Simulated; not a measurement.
## Collinear magnetic orders of EuF2

A self-consistent run ends on one state, which hangs on the start. Several orders of EuF2 are therefore started and their energies compared.

Main program and level: unnamed code; LDA with U = 6 eV on Eu f; plane-wave spin-polarised DFT, collinear, default PAW files, self-consistent single point.

Most raw output is cut from this account.

The database entry behind the starting cell differs from later determinations by our own check (about 0.8 % short), so it need not match the best structure at ambient conditions.

## 1. Starting point

Symmetry: Fm-3m, No. 225, cubic system. The conventional cell has a = 5.796 Å, b = 5.796 Å, c = 5.796 Å, α = 90.00°, β = 90.00°, γ = 90.00°. Eu has 8 F at 2.51 Å nearest. F has 4 Eu at 2.51 Å nearest. Farther neighbours and most contacts between anions are not listed.

## 2. Start 1: ferro +

The density is converged from the given moments; the state reached depends on that start.

All moments start parallel, the simplest order.

The input, input.yaml:

```yaml
crystal:
  lattice:
    - [0.0, 2.898, 2.898]
    - [2.898, 0.0, 2.898]
    - [2.898, 2.898, 0.0]
  atoms:
    - { symbol: Eu, position: [0.0, 0.0, 0.0], spin: 7.0 }
    - { symbol: F, position: [0.25, 0.25, 0.25] }
    - { symbol: F, position: [0.75, 0.75, 0.75] }
magnetization:
  spin_polarized: true
kpoints:
  mp_grid: { grid: [8, 8, 8] }
hamiltonian:
  xc: lda
  hubbard:
    sites: [{ species: Eu, l: f, u_eff: 6.0 }]
    projectors: ortho-atomic
scf:
  occupations: { method: fermi_dirac, width: 0.05 }
  lower_state_search: "off"
checkpoint:
  write: ground.run
  compress: false
  write_wavefunctions: false
  write_every: 100000
```

Launch:

```
$ dft run input.yaml --threads 4 --pin off --max-ram 8192MiB --backend cpu --events-out ev --progress --plain --runs-dir out
```

It took 2.2 s on 4 threads of Arm Neoverse V1, shared host; peak memory 0.34 GiB; 7.5 s of CPU time.

Site moment by atom:

| atom | site moment (μB) |
| --- | --- |
| Eu1 | 6.77 |
| F2 | 0.00 |
| F3 | 0.00 |

The run ends ferromagnetic, with moments up to 6.77 μB.

## 3. Run 2 (antiferro q=(0,1/2,1/2) +−)

Wavevectors q are in fractions of the reciprocal vectors of the first cell as typed.

Now an order with opposed moments, at the same cutoff and smearing.

This order needs a doubled cell of 6 atoms.

input.yaml, the sections that differ from step 2:

```yaml
crystal:
  lattice:
    - [0.0, 2.898, 2.898]
    - [5.796, 0.0, 5.796]
    - [5.796, 2.898, 2.898]
  atoms:
    - { symbol: Eu, position: [0.0, 0.0, 0.0], spin: 7.0 }
    - { symbol: Eu, position: [0.0, 0.5, 0.0], spin: -7.0 }
    - { symbol: F, position: [0.25, 0.0, 0.25] }
    - { symbol: F, position: [0.25, 0.5, 0.25] }
    - { symbol: F, position: [0.75, 0.0, 0.75] }
    - { symbol: F, position: [0.75, 0.5, 0.75] }
kpoints:
  mp_grid: { grid: [8, 4, 8] }
# magnetization, hamiltonian, scf, checkpoint: as in step 2
```

The job ended after 4.3 s (4 threads; peak memory 0.61 GiB; 16 s of CPU time).

Site moment by atom:

| atom | site moment (μB) |
| --- | --- |
| Eu1 | 6.77 |
| Eu2 | -6.77 |
| F3 | 0.00 |
| F4 | 0.00 |
| F5 | 0.00 |
| F6 | 0.00 |

The run ends antiferromagnetic, with moments up to 6.77 μB, 0.103 meV an atom below the first run in free energy.

## 4. Run 3 (antiferro q=(0,0,1/2) +−)

This order needs a doubled cell of 6 atoms.

This run holds the same structure in another cell (b 8.197 → 4.098 Å, c 7.099 → 8.197 Å, α 30.0 → 60.0°, β 54.7 → 60.0°).

input.yaml, the sections that differ from step 3:

```yaml
crystal:
  lattice:
    - [0.0, 2.898, 2.898]
    - [2.898, 0.0, 2.898]
    - [5.796, 5.796, 0.0]
  atoms:
    - { symbol: Eu, position: [0.0, 0.0, 0.0], spin: 7.0 }
    - { symbol: Eu, position: [0.0, 0.0, 0.5], spin: -7.0 }
    - { symbol: F, position: [0.25, 0.25, 0.125] }
    - { symbol: F, position: [0.25, 0.25, 0.625] }
    - { symbol: F, position: [0.75, 0.75, 0.375] }
    - { symbol: F, position: [0.75, 0.75, 0.875] }
kpoints:
  mp_grid: { grid: [8, 8, 4] }
# magnetization, hamiltonian, scf, checkpoint: as in step 3
```

Elapsed: 4.2 s, on 4 threads; peak memory 0.6 GiB.

Site moment by atom:

| atom | site moment (μB) |
| --- | --- |
| Eu1 | 6.77 |
| Eu2 | -6.77 |
| F3 | 0.00 |
| F4 | 0.00 |
| F5 | 0.00 |
| F6 | 0.00 |

The run ends antiferromagnetic, with moments up to 6.77 μB, 0.0882 meV an atom below the first run in free energy.

## 5. Ranking

Lowest of the starts tried; no proof of the ground state. Ranking, by row:

| typed order | final state | order kept | energy over the lowest (meV an atom) | energy (meV a magnetic atom) | largest moment (μB) | net moment (μB a cell) | atoms |
| --- | --- | --- | --- | --- | --- | --- | --- |
| antiferro q=(0,1/2,1/2) +- | antiferromagnetic | yes | 0 | 0 | 6.768 | 0 | 6 |
| antiferro q=(0,0,1/2) +- | antiferromagnetic | yes | 0.015 | 0.044 | 6.768 | 0 | 6 |
| ferro + | ferromagnetic | yes | 0.103 | 0.309 | 6.769 | 7 | 3 |

## 6. Do the couplings give these energies?

Couplings from a run on the lowest state (constrained moments), the nearest shells, then any above a tenth of the largest J:

| pair | distance (Å) | mean J (meV) | range within the shell (meV) |
| --- | --- | --- | --- |
| Eu–Eu | 4.10 | -0.0224 | 0.040 |
| Eu–Eu | 5.80 | -0.00207 | 0 |
| Eu–Eu | 7.10 | 1.3e-4 | 0 |
| Eu–Eu | 8.20 | 1.2e-4 | 0 |
| Eu–Eu | 9.16 | 1.0e-5 | 0 |
| Eu–Eu | 10.04 | 4.0e-5 | 0 |

With E = −Σ J e·e over ordered pairs, summed pair by pair out to 10.84 Å, the orders cost (meV a magnetic atom):

| typed order | self-consistent | from the couplings |
| --- | --- | --- |
| antiferro q=(0,1/2,1/2) +- | 0.0 | 0.0 |
| antiferro q=(0,0,1/2) +- | 0.0 | 0.3 |
| ferro + | 0.3 | 0.6 |

## 7. Results

| Quantity | Value |
| --- | --- |
| lowest state found | antiferromagnetic (typed antiferro q=(0,1/2,1/2) +−) |
| largest site moment in that state | 6.77 μB |
| net moment a cell in that state | 0 μB |
| next state | antiferromagnetic, 0.0443 meV a magnetic atom higher |

In words: Of the runs that finished, the antiferromagnetic state from the start «antiferro q=(0,1/2,1/2) +−» lies lowest, with moments up to 6.77 μB, 0.044 meV a magnetic atom below the next, another antiferromagnetic state. The two lowest states lie so close that the mesh, the functional or spin–orbit coupling could swap them. The moments on Eu change by no more than 1 % between the orders, so they keep their size. The couplings rank the orders as the self-consistent runs do; the largest miss is 0.256 meV, on an order at 0.309 meV.

Caveats: Only 3 distinct collinear end states were compared; further patterns, canted and longer-period orders are not in the ranking. The cell is a database entry; whether it is the phase that this substance takes at low temperature was not checked, so the results belong to this structure alone. The program's own search for lower states was off in the run that this rests on. The 4f shell is half filled, so it carries no orbital moment to first order.

[Logs and program files are shortened in this print: banners, set-up blocks, solver, clock and traceback lines can be left out without a mark of their own.]

[Logs are printed without paths, hosts, clocks, repeated set-up lines and the standing remarks that a program may print on its own settings, such as how far it seeks lower states.]

[Hosts, paths, dates, database ids (printed as entryN), source tags and the programs' standing remarks are cut or masked in the printed files.]

[Where a cell is said to come from a database of computed structures, the database is the Materials Project.]
